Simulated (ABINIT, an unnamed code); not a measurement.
# How the form of the self-energy moves the gap of RbH (Fm-3m), part 2 of 2

How much does the gap of RbH (Fm-3m) depend on the approximation to the self-energy?

ABINIT 10.8.3.22 (patched build); LDA and many-body steps on it, plane waves. Known limits of the many-body steps: not at the basis limit; no spin-orbit coupling.

So far. Step 6 (G0W0, Engel-Farid plasmon pole): Against G0W0 in ABINIT (4×4×4 mesh, 55 bands, screening to 114.3 eV, Godby-Needs plasmon pole), the gap moves by −0.103 eV. Step 7 (One-shot COHSEX): Against G0W0 in ABINIT (4×4×4 mesh, 55 bands, screening to 114.3 eV, Godby-Needs plasmon pole), the gap moves by +1.195 eV.

The database entry behind the starting cell differs from later determinations by our own check (0.1 to 0.3 % short, probably kX units), so it need not match the best structure at ambient conditions.

## 8. One-shot Hartree-Fock

This step: one-shot Hartree-Fock on LDA, plane waves, norm-conserving pseudopotentials.

File run.abi:

```
acell 3*1.0 Angstrom
rprim 
  0.000000000000 3.018500000000 3.018500000000
  3.018500000000 0.000000000000 3.018500000000
  3.018500000000 3.018500000000 0.000000000000
ntypat 2
znucl 37 1
natom 2
typat 1 2
xred 
  0.000000000000 0.000000000000 0.000000000000
  0.500000000000 0.500000000000 0.500000000000
pp_dirpath "pseudos"
pseudos "Rb.upf, H.upf"
ecut 31
ngkpt 4 4 4
nshiftk 1
shiftk 0 0 0
kptopt 1
chksymbreak 0
istwfk *1
occopt 1
irdwfk 1
optdriver 4
nband 9
gwcalctyp 5
ecutsigx 31
symsigma 1
nkptgw 2
kptgw 
  0.5000000000 0.0000000000 0.0000000000
  0.0000000000 0.0000000000 0.0000000000
bdgw 
  3 8
  2 9
ixc_sigma 40
fftgw 31
indata_prefix "in"
outdata_prefix "out"
tmpdata_prefix "tmp"
```

On the command line:

```console
$ abinit run.abi > log
```

Numbers of over 12 decimals in the logs are rounded to 6 here.

The program printed:

```text
.Version 10.8.3.22 of ABINIT. v10.8.2 released Aug 2026.

 Symmetries : space group Fm -3 m (#225); Bravais cF (face-center cubic)
[... echo of the input left out ...]
== DATASET  1 ==================================================================
-   mpi_nproc: 1, omp_nthreads: -1 (-1 if OMP is not activated)

--- !DatasetInfo
iteration_state: {dtset: 1, }
dimensions: {natom: 2, nkpt: 8, mband: 9, nsppol: 1, nspinor: 1, nspden: 1, mpw: 3119, }
cutoff_energies: {ecut:  31.0, pawecutdg:  -1.0, }
[...]
Band     E0 <VxcDFT>   SigX SigC(E0)      Z dSigC/dE  Sig(E)    E-E0       E
[...]
8   6.044  -8.470  -3.307   0.000   1.000   0.000  -3.307   5.163  11.207
        9   6.044  -8.470  -3.307   0.000   1.000   0.000  -3.307   5.163  11.207

== END DATASET(S) ==============================================================
================================================================================

 -outvars: echo values of variables after computation  --------
           etotal      0.0000000000E+00
            nband           9
             nkpt           8
          spgroup         225
 [... the other variables as echoed above ...]

 Calculation completed.
```

Numbers from this step:

```yaml
quasiparticle_gap_on_the_points_computed: 9.996 eV
starting_gap_on_the_mesh: 2.536 eV
k_of_the_valence_top: 0.5, 0, 0
k_of_the_conduction_bottom: 0.5, 0, 0
least_direct_quasiparticle_gap_on_the_computed_points: 9.996 eV
```

Against G0W0 in ABINIT (4×4×4 mesh, 55 bands, screening to 114.3 eV, Godby-Needs plasmon pole), the gap moves by +4.978 eV.

## 9. Screening, 4×4×4 mesh, 55 bands, screening to 114.3 eV

This step: RPA screening on LDA, plane waves, norm-conserving pseudopotentials.

run.abi, as its differences from that of step 8:

```diff
@@ -23,16 +23,14 @@
 irdwfk 1
-optdriver 4
-nband 9
-gwcalctyp 5
-ecutsigx 31
-symsigma 1
-nkptgw 2
-kptgw 
-  0.5000000000 0.0000000000 0.0000000000
-  0.0000000000 0.0000000000 0.0000000000
-bdgw 
-  3 8
-  2 9
-ixc_sigma 40
-fftgw 31
+optdriver 3
+nband 55
+ecuteps 4.2
+inclvkb 2
+awtr 1
+symchi 1
+gwcalctyp 2
+nfreqre 16
+freqremax 40 eV
+nfreqim 8
+spmeth 1
+nomegasf 120
 indata_prefix "in"
```

On the command line:

```console
$ abinit run.abi > log
```

The program printed:

```text
.Version 10.8.3.22 of ABINIT. v10.8.2 released Aug 2026.

 Symmetries : space group Fm -3 m (#225); Bravais cF (face-center cubic)
[... echo of the input left out ...]
== DATASET  1 ==================================================================
-   mpi_nproc: 1, omp_nthreads: -1 (-1 if OMP is not activated)

--- !DatasetInfo
iteration_state: {dtset: 1, }
dimensions: {natom: 2, nkpt: 8, mband: 55, nsppol: 1, nspinor: 1, nspden: 1, mpw: 3119, }
cutoff_energies: {ecut:  31.0, pawecutdg:  -1.0, }
electrons: {nelect:   1.00000000E+01, charge:   0.00000000E+00, occopt:   1.00000000E+00, tsmear:   1.00000000E-02, }

 SCREENING: Calculation of the susceptibility and dielectric matrices

 Based on a program developped by R.W. Godby, V. Olevano, G. Onida, and L. Reining.
 Incorporated in ABINIT by V. Olevano, G.-M. Rignanese, and M. Torrent.
.Using double precision arithmetic ; gwpc =  8

[... cell and pseudopotentials left out ...]
--------------------------------------------------------------------------------

 ==== K-mesh for the wavefunctions ====
 Number of points in the irreducible wedge :     8
[... list of points left out ...]
 Together with 48 symmetry operations and time-reversal symmetry
 yields    64 points in the full Brillouin Zone.

 ==== Q-mesh for the screening function ====
 Number of points in the irreducible wedge :     8
[... list of points left out ...]
 Together with 48 symmetry operations and time-reversal symmetry
 yields    64 points in the full Brillouin Zone.

 setmesh: FFT mesh size selected  =    27x   27x   27
          total number of points  =        19683

 vcoul_init : cutoff-mode = AUXILIARY_FUNCTION
 q-points for optical limit:   1
     1)      0.000010    0.000020    0.000030

- screening: taking advantage of time-reversal symmetry
- Maximum band index for partially occupied states nbvw = 5
- Remaining bands to be divided among processors   nbcw = 50
- Number of bands treated by each node ~50

 Number of electrons calculated from density =   10.0000; Expected =   10.0000
 average of density, n =  0.026940
 r_s =    2.0694
 omega_plasma =   15.8327 [eV]

 calculating chi0 at frequencies [eV] :
  1    0.000000E+00    0.000000E+00
  2    2.666667E+00    0.000000E+00
  3    5.333333E+00    0.000000E+00
[...]
23    0.000000E+00    4.032318E+01
 24    0.000000E+00    5.677548E+01

--------------------------------------------------------------------------------
  q-point number  1        q = ( 0.000000, 0.000000, 0.000000) [r.l.u.]
--------------------------------------------------------------------------------
[... chi0 elements left out ...]
  [... further frequencies ...]

 No. of calculated frequencies >  15, stop printing
 For q-point:  0.000010 0.000020 0.000030
  dielectric constant =   2.9108
  dielectric constant without local fields =   3.3318

  Average fulfillment of the sum rule on Im[epsilon] for q-point    1 :     75.63  [%]
[... wings left out ...]
  q-point number  2        q = ( 0.250000, 0.000000, 0.000000) [r.l.u.]
--------------------------------------------------------------------------------
[... chi0 elements left out ...]
  [... further frequencies ...]

 No. of calculated frequencies >  15, stop printing
  Average fulfillment of the sum rule on Im[epsilon] for q-point    2 :     89.62  [%]

 [... 6 further q-points ...]
```

Numbers from this step:

* ε∞ with local fields, on this mesh, along the program's q direction: 2.911
* the same without local fields: 3.332
* plasma frequency: 15.83 eV
* plane waves in the screening matrix: 169

## 10. G0W0, contour deformation

This step: G0W0 on LDA, plane waves, norm-conserving pseudopotentials.

run.abi, as its differences from that of step 9:

```diff
@@ -23,14 +23,16 @@
 irdwfk 1
-optdriver 3
+optdriver 4
 nband 55
+gwcalctyp 2
+ecutsigx 31
+symsigma 1
+nkptgw 2
+kptgw 
+  0.5000000000 0.0000000000 0.0000000000
+  0.0000000000 0.0000000000 0.0000000000
+bdgw 
+  3 8
+  2 9
 ecuteps 4.2
-inclvkb 2
-awtr 1
-symchi 1
-gwcalctyp 2
-nfreqre 16
-freqremax 40 eV
-nfreqim 8
-spmeth 1
-nomegasf 120
+irdscr 1
 indata_prefix "in"
```

On the command line:

```console
$ abinit run.abi > log
```

The program printed:

```text
.Version 10.8.3.22 of ABINIT. v10.8.2 released Aug 2026.

 Symmetries : space group Fm -3 m (#225); Bravais cF (face-center cubic)
[... echo of the input left out ...]
== DATASET  1 ==================================================================
-   mpi_nproc: 1, omp_nthreads: -1 (-1 if OMP is not activated)

--- !DatasetInfo
iteration_state: {dtset: 1, }
dimensions: {natom: 2, nkpt: 8, mband: 55, nsppol: 1, nspinor: 1, nspden: 1, mpw: 3119, }
cutoff_energies: {ecut:  31.0, pawecutdg:  -1.0, }
[...]
Band     E0 <VxcDFT>   SigX SigC(E0)      Z dSigC/dE  Sig(E)    E-E0       E
[...]
9   6.044  -8.470  -3.307  -3.327   0.764  -0.310  -7.068   1.402   7.446
        9   0.000   0.000   0.000  -0.009   0.000   0.000  -0.007  -0.007  -0.007

== END DATASET(S) ==============================================================
================================================================================

 -outvars: echo values of variables after computation  --------
           etotal      0.0000000000E+00
            nband          55
             nkpt           8
          spgroup         225
 [... the other variables as echoed above ...]

 Calculation completed.
```

Numbers from this step:

| Quantity | Value |
| --- | --- |
| G0W0 gap on the points computed | 4.772 eV |
| starting gap on the mesh | 2.536 eV |
| k of the valence top | 0.5, 0, 0 |
| k of the conduction bottom | 0.5, 0, 0 |
| least direct G0W0 gap on the computed points | 4.772 eV |

Against G0W0 in ABINIT (4×4×4 mesh, 55 bands, screening to 114.3 eV, Godby-Needs plasmon pole), the gap moves by −0.246 eV.

## 11. Side by side

```
                               run   mesh  bands  screening cutoff (eV)  DFT gap (eV)  gap on the mesh (eV)  direct (eV)  ε∞ used
    G0W0, Godby-Needs plasmon pole  4×4×4     55                  114.3         2.536                 5.018        5.018     2.90
G0W0, Hybertsen-Louie plasmon pole  4×4×4     55                  114.3         2.536                 5.236        5.236     2.90
    G0W0, Engel-Farid plasmon pole  4×4×4     55                  114.3         2.536                 4.915        4.915     2.90
                   one-shot COHSEX  4×4×4     55                  114.3         2.536                 6.213        6.213     2.90
             one-shot Hartree-Fock  4×4×4      -                      -         2.536                 9.996        9.996        -
         G0W0, contour deformation  4×4×4     55                  114.3         2.536                 4.772        4.772     2.91
```

## 12. What came out

```yaml
g0w0_godby_needs_plasmon_pole: 5.018 eV
g0w0_hybertsen_louie_plasmon_pole: 5.236 eV
g0w0_engel_farid_plasmon_pole: 4.915 eV
one_shot_cohsex: 6.213 eV
one_shot_hartree_fock: 9.996 eV
g0w0_contour_deformation: 4.772 eV
known_limits: not at the basis limit; no spin-orbit coupling
```

What this shows: G0W0, Hybertsen-Louie plasmon pole: +0.218 eV against G0W0, Godby-Needs plasmon pole. G0W0, Engel-Farid plasmon pole: −0.103 eV against G0W0, Godby-Needs plasmon pole. One-shot COHSEX: +1.195 eV against G0W0, Godby-Needs plasmon pole. One-shot Hartree-Fock: +4.978 eV against G0W0, Godby-Needs plasmon pole. G0W0, contour deformation: −0.246 eV against G0W0, Godby-Needs plasmon pole. Bare exchange alone opens the gap to 10.00 eV; against G0W0, correlation takes back 4.98 eV. Static COHSEX lies above G0W0: it lacks the factor Z and overstates the Coulomb hole of the filled states. Bands and cutoff are finite, so the gap is not at the basis limit. The miss can reach some tenths of an eV and take either sign; the mesh is an error of its own. In the G0W0 runs levels were corrected at 2 k points alone, so a gap called «on the mesh» is the least over those, and an edge elsewhere would be missed. The many-body steps are scalar-relativistic: spin-orbit coupling is not in them.

[Paths, hosts, dates, memory and timing lines, banners, echoed tables and standing remarks are left out of the program output.]

[Logs are printed without paths, hosts, clocks, repeated set-up lines and the standing remarks that a program may print on its own settings, such as how far it seeks lower states.]

[Runs of the session that timed out or met a known fault of the program may be left out.]

[Hosts, paths, dates, database ids (printed as entryN), source tags and the programs' standing remarks are cut or masked in the printed files.]

[G0W0 gaps are taken among the corrected bands and points alone; a level outside them can change the order at an edge.]

[Where the unnamed code stands beside ABINIT at settings called matched, ABINIT's density can come from a denser mesh and the files from another edition; pairs whose starting gaps differed by over 0.03 eV were left out, so agreement reads better than it is.]
